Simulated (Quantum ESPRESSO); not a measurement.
# Projected density of states of magnetic MnS2 (Hauerite), part 2 of 2

Wanted: the exchange-split electronic structure of MnS2 (Hauerite).

Quantum ESPRESSO 7.5; LDA; plane waves with GBRV 1.5 LDA potentials, no spin-orbit coupling.

So far: The structure; The magnetic state.

## Step 3: Post-processing

Level of this step: LDA; plane waves with GBRV 1.5 LDA potentials, no spin-orbit coupling, projections on orthogonalised atomic orbitals (Quantum ESPRESSO).

projwfc.in

```
&PROJWFC
  prefix = 'pwscf'
  outdir = './tmp'
  filpdos = 'pdos'
  ngauss = 0
  degauss = 0.01
  DeltaE = 0.05
  Emin = -0.45
  Emax = 13.55
/
```

Run with:

```console
$ OMP_NUM_THREADS=1 mpirun -n 4 projwfc.x -nk 4 -in projwfc.in > projwfc.out
```

The program printed:

```text
[banner, memory and clock lines left out]
Program PROJWFC v.7.5 starts

     [... lines left out ...]
     IMPORTANT: XC functional enforced from input :
     Exchange-correlation= PZ
                           (   1   1   0   0   0   0   0)
     Any further DFT definition will be discarded
     Please, verify this is what you really want

     G-vector sticks info

     Check: negative core charge=   -0.000027

     negative rho (up, down):  6.011E-04 6.012E-04

     Gaussian broadening (read from input): ngauss,degauss=   0    0.010000

     Calling projwave ....

  Problem Sizes
  natomwfc =           84
  nbnd     =           74
  nkstot   =           60
  npwx     =         6619
  nkb      =          216

     Atomic states used for projection
     (read from pseudopotential files):

     state #   1: atom   1 (Mn1), wfc  1 (l=0 m= 1)
     state #   2: atom   1 (Mn1), wfc  2 (l=1 m= 1)
     state #   3: atom   1 (Mn1), wfc  2 (l=1 m= 2)
     state #   4: atom   1 (Mn1), wfc  2 (l=1 m= 3)
     state #   5: atom   1 (Mn1), wfc  3 (l=0 m= 1)
     state #   6: atom   1 (Mn1), wfc  4 (l=2 m= 1)
     state #   7: atom   1 (Mn1), wfc  4 (l=2 m= 2)
     state #   8: atom   1 (Mn1), wfc  4 (l=2 m= 3)
     state #   9: atom   1 (Mn1), wfc  4 (l=2 m= 4)
     state #  10: atom   1 (Mn1), wfc  4 (l=2 m= 5)
     state #  11: atom   1 (Mn1), wfc  5 (l=1 m= 1)
     state #  12: atom   1 (Mn1), wfc  5 (l=1 m= 2)
     state #  13: atom   1 (Mn1), wfc  5 (l=1 m= 3)
     state #  14: atom   2 (Mn1), wfc  1 (l=0 m= 1)
     state #  15: atom   2 (Mn1), wfc  2 (l=1 m= 1)
     state #  16: atom   2 (Mn1), wfc  2 (l=1 m= 2)
     state #  17: atom   2 (Mn1), wfc  2 (l=1 m= 3)
     state #  18: atom   2 (Mn1), wfc  3 (l=0 m= 1)
     state #  19: atom   2 (Mn1), wfc  4 (l=2 m= 1)
     state #  20: atom   2 (Mn1), wfc  4 (l=2 m= 2)
     state #  21: atom   2 (Mn1), wfc  4 (l=2 m= 3)
     state #  22: atom   2 (Mn1), wfc  4 (l=2 m= 4)
     state #  23: atom   2 (Mn1), wfc  4 (l=2 m= 5)
     state #  24: atom   2 (Mn1), wfc  5 (l=1 m= 1)
[...]
state #  37: atom   3 (Mn2), wfc  5 (l=1 m= 1)
     state #  38: atom   3 (Mn2), wfc  5 (l=1 m= 2)
     state #  39: atom   3 (Mn2), wfc  5 (l=1 m= 3)
     state #  40: atom   4 (Mn2), wfc  1 (l=0 m= 1)
     state #  41: atom   4 (Mn2), wfc  2 (l=1 m= 1)
     state #  42: atom   4 (Mn2), wfc  2 (l=1 m= 2)
     state #  43: atom   4 (Mn2), wfc  2 (l=1 m= 3)
     state #  44: atom   4 (Mn2), wfc  3 (l=0 m= 1)
     state #  45: atom   4 (Mn2), wfc  4 (l=2 m= 1)
     state #  46: atom   4 (Mn2), wfc  4 (l=2 m= 2)
     state #  47: atom   4 (Mn2), wfc  4 (l=2 m= 3)
     state #  48: atom   4 (Mn2), wfc  4 (l=2 m= 4)
     state #  49: atom   4 (Mn2), wfc  4 (l=2 m= 5)
     state #  50: atom   4 (Mn2), wfc  5 (l=1 m= 1)
     state #  51: atom   4 (Mn2), wfc  5 (l=1 m= 2)
     state #  52: atom   4 (Mn2), wfc  5 (l=1 m= 3)
     state #  53: atom   5 (S  ), wfc  1 (l=0 m= 1)
     state #  54: atom   5 (S  ), wfc  2 (l=1 m= 1)
     state #  55: atom   5 (S  ), wfc  2 (l=1 m= 2)
     state #  56: atom   5 (S  ), wfc  2 (l=1 m= 3)
     state #  57: atom   6 (S  ), wfc  1 (l=0 m= 1)
     state #  58: atom   6 (S  ), wfc  2 (l=1 m= 1)
     state #  59: atom   6 (S  ), wfc  2 (l=1 m= 2)
     state #  60: atom   6 (S  ), wfc  2 (l=1 m= 3)
     state #  61: atom   7 (S  ), wfc  1 (l=0 m= 1)
     state #  62: atom   7 (S  ), wfc  2 (l=1 m= 1)
     state #  63: atom   7 (S  ), wfc  2 (l=1 m= 2)
     state #  64: atom   7 (S  ), wfc  2 (l=1 m= 3)
     state #  65: atom   8 (S  ), wfc  1 (l=0 m= 1)
     state #  66: atom   8 (S  ), wfc  2 (l=1 m= 1)
     state #  67: atom   8 (S  ), wfc  2 (l=1 m= 2)
     state #  68: atom   8 (S  ), wfc  2 (l=1 m= 3)
     state #  69: atom   9 (S  ), wfc  1 (l=0 m= 1)
     state #  70: atom   9 (S  ), wfc  2 (l=1 m= 1)
     state #  71: atom   9 (S  ), wfc  2 (l=1 m= 2)
     state #  72: atom   9 (S  ), wfc  2 (l=1 m= 3)
     state #  73: atom  10 (S  ), wfc  1 (l=0 m= 1)
     state #  74: atom  10 (S  ), wfc  2 (l=1 m= 1)
     state #  75: atom  10 (S  ), wfc  2 (l=1 m= 2)
     state #  76: atom  10 (S  ), wfc  2 (l=1 m= 3)
     state #  77: atom  11 (S  ), wfc  1 (l=0 m= 1)
     state #  78: atom  11 (S  ), wfc  2 (l=1 m= 1)
     state #  79: atom  11 (S  ), wfc  2 (l=1 m= 2)
     state #  80: atom  11 (S  ), wfc  2 (l=1 m= 3)
     state #  81: atom  12 (S  ), wfc  1 (l=0 m= 1)
     state #  82: atom  12 (S  ), wfc  2 (l=1 m= 1)
     state #  83: atom  12 (S  ), wfc  2 (l=1 m= 2)
     state #  84: atom  12 (S  ), wfc  2 (l=1 m= 3)

 [... projections of the bands left out ...]

Lowdin Charges:

     Atom #   1: total charge =  15.2854, s =  2.5591, p =  7.2633, d =  5.4630,
                 spin up      =   9.8052, s =  1.3005,
                 spin up      =   9.8052, p =  3.6486, pz=  1.2167, px=  1.2168, py=  1.2152,
                 spin up      =   9.8052, d =  4.8561, dz2=  0.9615, dxz=  0.9793, dyz=  0.9766, dx2-y2=  0.9614, dxy=  0.9772,
                 spin down    =   5.4802, s =  1.2586,
                 spin down    =   5.4802, p =  3.6147, pz=  1.2043, px=  1.2041, py=  1.2063,
                 spin down    =   5.4802, d =  0.6069, dz2=  0.1612, dxz=  0.0769, dyz=  0.0966, dx2-y2=  0.1711, dxy=  0.1012,
                 polarization =   4.3249, s =  0.0419, p =  0.0339, d =  4.2492,
     Atom #   2: total charge =  15.2854, s =  2.5591, p =  7.2633, d =  5.4630,
                 spin up      =   9.8052, s =  1.3005,
                 spin up      =   9.8052, p =  3.6486, pz=  1.2167, px=  1.2168, py=  1.2152,
                 spin up      =   9.8052, d =  4.8561, dz2=  0.9615, dxz=  0.9793, dyz=  0.9766, dx2-y2=  0.9614, dxy=  0.9772,
                 spin down    =   5.4802, s =  1.2586,
                 spin down    =   5.4802, p =  3.6147, pz=  1.2043, px=  1.2041, py=  1.2063,
                 spin down    =   5.4802, d =  0.6069, dz2=  0.1612, dxz=  0.0769, dyz=  0.0966, dx2-y2=  0.1711, dxy=  0.1012,
                 polarization =   4.3249, s =  0.0419, p =  0.0339, d =  4.2492,
     Atom #   3: total charge =  15.2854, s =  2.5591, p =  7.2633, d =  5.4630,
                 spin up      =   5.4803, s =  1.2586,
                 spin up      =   5.4803, p =  3.6147, pz=  1.2043, px=  1.2041, py=  1.2063,
                 spin up      =   5.4803, d =  0.6069, dz2=  0.1612, dxz=  0.0769, dyz=  0.0966, dx2-y2=  0.1711, dxy=  0.1012,
                 spin down    =   9.8052, s =  1.3005,
                 spin down    =   9.8052, p =  3.6486, pz=  1.2167, px=  1.2168, py=  1.2152,
                 spin down    =   9.8052, d =  4.8561, dz2=  0.9615, dxz=  0.9793, dyz=  0.9766, dx2-y2=  0.9614, dxy=  0.9772,
                 polarization =  -4.3249, s = -0.0419, p = -0.0339, d = -4.2492,
     Atom #   4: total charge =  15.2854, s =  2.5591, p =  7.2633, d =  5.4630,
                 spin up      =   5.4803, s =  1.2586,
                 spin up      =   5.4803, p =  3.6147, pz=  1.2043, px=  1.2041, py=  1.2063,
                 spin up      =   5.4803, d =  0.6069, dz2=  0.1612, dxz=  0.0769, dyz=  0.0966, dx2-y2=  0.1711, dxy=  0.1012,
                 spin down    =   9.8052, s =  1.3005,
                 spin down    =   9.8052, p =  3.6486, pz=  1.2167, px=  1.2168, py=  1.2152,
                 spin down    =   9.8052, d =  4.8561, dz2=  0.9615, dxz=  0.9793, dyz=  0.9766, dx2-y2=  0.9614, dxy=  0.9772,
                 polarization =  -4.3249, s = -0.0419, p = -0.0339, d = -4.2492,
     Atom #   5: total charge =   5.7954, s =  1.6125, p =  4.1829, d =  0.0000,
                 spin up      =   2.8822, s =  0.8026,
                 spin up      =   2.8822, p =  2.0796, pz=  0.6913, px=  0.6912, py=  0.6971,
                 spin up      =   2.8822, d =  0.0000, dz2=  0.0000, dxz=  0.0000, dyz=  0.0000, dx2-y2=  0.0000, dxy=  0.0000,
                 spin down    =   2.9132, s =  0.8099,
                 spin down    =   2.9132, p =  2.1033, pz=  0.7036, px=  0.7023, py=  0.6974,
                 spin down    =   2.9132, d =  0.0000, dz2=  0.0000, dxz=  0.0000, dyz=  0.0000, dx2-y2=  0.0000, dxy=  0.0000,
                 polarization =  -0.0310, s = -0.0073, p = -0.0237, d =  0.0000,
     Atom #   6: total charge =   5.7954, s =  1.6125, p =  4.1829, d =  0.0000,
                 spin up      =   2.8822, s =  0.8026,
                 spin up      =   2.8822, p =  2.0796, pz=  0.6913, px=  0.6912, py=  0.6971,
                 spin up      =   2.8822, d =  0.0000, dz2=  0.0000, dxz=  0.0000, dyz=  0.0000, dx2-y2=  0.0000, dxy=  0.0000,
                 spin down    =   2.9132, s =  0.8099,
                 spin down    =   2.9132, p =  2.1033, pz=  0.7036, px=  0.7023, py=  0.6974,
                 spin down    =   2.9132, d =  0.0000, dz2=  0.0000, dxz=  0.0000, dyz=  0.0000, dx2-y2=  0.0000, dxy=  0.0000,
                 polarization =  -0.0310, s = -0.0073, p = -0.0237, d =  0.0000,
     Atom #   7: total charge =   5.7954, s =  1.6125, p =  4.1829, d =  0.0000,
                 spin up      =   2.9132, s =  0.8099,
                 spin up      =   2.9132, p =  2.1033, pz=  0.7036, px=  0.7023, py=  0.6974,
                 spin up      =   2.9132, d =  0.0000, dz2=  0.0000, dxz=  0.0000, dyz=  0.0000, dx2-y2=  0.0000, dxy=  0.0000,
                 spin down    =   2.8822, s =  0.8026,
                 spin down    =   2.8822, p =  2.0796, pz=  0.6913, px=  0.6912, py=  0.6971,
                 spin down    =   2.8822, d =  0.0000, dz2=  0.0000, dxz=  0.0000, dyz=  0.0000, dx2-y2=  0.0000, dxy=  0.0000,
                 polarization =   0.0310, s =  0.0073, p =  0.0237, d =  0.0000,
     Atom #   8: total charge =   5.7954, s =  1.6125, p =  4.1829, d =  0.0000,
                 spin up      =   2.9132, s =  0.8099,
                 spin up      =   2.9132, p =  2.1033, pz=  0.7036, px=  0.7023, py=  0.6974,
                 spin up      =   2.9132, d =  0.0000, dz2=  0.0000, dxz=  0.0000, dyz=  0.0000, dx2-y2=  0.0000, dxy=  0.0000,
                 spin down    =   2.8822, s =  0.8026,
                 spin down    =   2.8822, p =  2.0796, pz=  0.6913, px=  0.6912, py=  0.6971,
                 spin down    =   2.8822, d =  0.0000, dz2=  0.0000, dxz=  0.0000, dyz=  0.0000, dx2-y2=  0.0000, dxy=  0.0000,
                 polarization =   0.0310, s =  0.0073, p =  0.0237, d =  0.0000,
     Atom #   9: total charge =   5.7954, s =  1.6125, p =  4.1829, d =  0.0000,
                 spin up      =   2.8822, s =  0.8026,
                 spin up      =   2.8822, p =  2.0796, pz=  0.6913, px=  0.6912, py=  0.6971,
                 spin up      =   2.8822, d =  0.0000, dz2=
```

Wall time 5.7 s (4 MPI ranks of Arm Neoverse V1, shared host); peak memory 0.49 GiB; 24 s of CPU time.

The density of states has structure finer than the step of the table below, so its rows give means over 0.5 eV, whole bins alone (the curve runs from -9.00 to 5.05 eV). Peaks (eV: height): up -4.60: 7.2, -2.70: 11.5, 0.80: 7.07, 1.75: 8.51; down -4.60: 7.2, -2.70: 11.5, 0.80: 7.07, 1.75: 8.51; Mn1 d up -2.70: 4.34, -0.85: 1.25; Mn1 d down 0.75: 2.95, 1.75: 2.47; Mn3 d up 0.75: 2.95, 1.75: 2.47.

Gaussian broadening of 0.136 eV on the SCF mesh. The density of states by energy, zero at the Fermi level; means over each step; 7 of 8 lines; values in states/eV/cell:

| energy (eV) | up | down | Mn1 d up | Mn1 d down | Mn3 d up | Mn3 d down | S5 p up |
| --- | --- | --- | --- | --- | --- | --- | --- |
| -7.5 | 2.1e-4 | 2.1e-4 | 0 | 0 | 0 | 0 | 9.6e-6 |
| -7.0 | 1.99 | 1.99 | 0.0189 | 0.00633 | 0.00633 | 0.0189 | 0.168 |
| -6.5 | 4.99 | 4.99 | 0.0931 | 0.0288 | 0.0288 | 0.0931 | 0.457 |
| -6.0 | 2.83 | 2.83 | 0.0794 | 0.0217 | 0.0217 | 0.0794 | 0.278 |
| -5.5 | 4.15 | 4.15 | 0.169 | 0.0331 | 0.0331 | 0.169 | 0.375 |
| -5.0 | 4.84 | 4.84 | 0.310 | 0.0517 | 0.0517 | 0.310 | 0.448 |
| -4.5 | 5.10 | 5.10 | 0.331 | 0.0966 | 0.0966 | 0.331 | 0.523 |
| -4.0 | 2.16 | 2.16 | 0.378 | 0.0187 | 0.0187 | 0.378 | 0.107 |
| -3.5 | 5.75 | 5.75 | 1.02 | 0.0969 | 0.0969 | 1.02 | 0.340 |
| -3.0 | 7.95 | 7.95 | 2.21 | 0.123 | 0.123 | 2.21 | 0.408 |
| -2.5 | 9.17 | 9.17 | 2.74 | 0.155 | 0.155 | 2.74 | 0.370 |
| -2.0 | 3.09 | 3.09 | 0.576 | 0.115 | 0.115 | 0.575 | 0.228 |
| -1.5 | 1.09 | 1.09 | 0.325 | 0.0151 | 0.0151 | 0.325 | 0.0288 |
| -1.0 | 4.56 | 4.56 | 1.00 | 0.219 | 0.219 | 1.00 | 0.154 |
| -0.5 | 2.04 | 2.04 | 0.366 | 0.145 | 0.145 | 0.365 | 0.0725 |
| 0.0 | 2.24 | 2.24 | 0.0508 | 0.669 | 0.669 | 0.0508 | 0.0741 |
| 0.5 | 6.22 | 6.22 | 0.0459 | 2.36 | 2.36 | 0.0459 | 0.105 |
| 1.0 | 3.77 | 3.77 | 0.0556 | 1.49 | 1.49 | 0.0556 | 0.0391 |
| 1.5 | 4.92 | 4.92 | 0.0364 | 1.28 | 1.28 | 0.0364 | 0.138 |
| 2.0 | 7.60 | 7.60 | 0.0422 | 1.84 | 1.84 | 0.0422 | 0.315 |
| 2.5 | 3.48 | 3.48 | 0.0143 | 0.681 | 0.681 | 0.0143 | 0.285 |
| 3.0 | 0.0827 | 0.0828 | 2.8e-4 | 0.0126 | 0.0126 | 2.8e-4 | 0.00762 |
| 3.5 | 0.593 | 0.593 | 0.00100 | 0.00952 | 0.00952 | 0.00100 | 0.0152 |
| 4.0 | 3.13 | 3.13 | 0.00552 | 0.0469 | 0.0469 | 0.00552 | 0.0759 |
| 4.5 | 3.64 | 3.64 | 0.00565 | 0.0402 | 0.0402 | 0.00565 | 0.0969 |

## Step 4: Summary of results

| Property | Result |
| --- | --- |
| state | antiferromagnetic |
| largest moment in a sphere | 4.00 μB |

What this shows: Distinct peaks of the density of states (up) stand at -4.60, -2.70, -0.85, 0.80 and 1.75 eV; the one at -2.70 eV is strongest. These are Kohn–Sham states without spin–orbit coupling, on the mesh of the self-consistent run. The moments are opposed on like sites, so the totals of the two spins are equal and the projections on single atoms show the splitting. No Hubbard term acts here. In such compounds local and semilocal functionals without one often delocalise the d electrons, and can shrink or lose moments and miss the size, sign and order of the couplings.

[Logs and program files are shortened in this print: banners, set-up blocks, solver, clock and traceback lines can be left out without a mark of their own.]

[Logs are printed without paths, hosts, clocks, repeated set-up lines and the standing remarks that a program may print on its own settings, such as how far it seeks lower states.]

[Hosts, paths, dates, database ids (printed as entryN), source tags and the programs' standing remarks are cut or masked in the printed files.]

[Where a cell is said to come from a database of computed structures, the database is the Materials Project.]
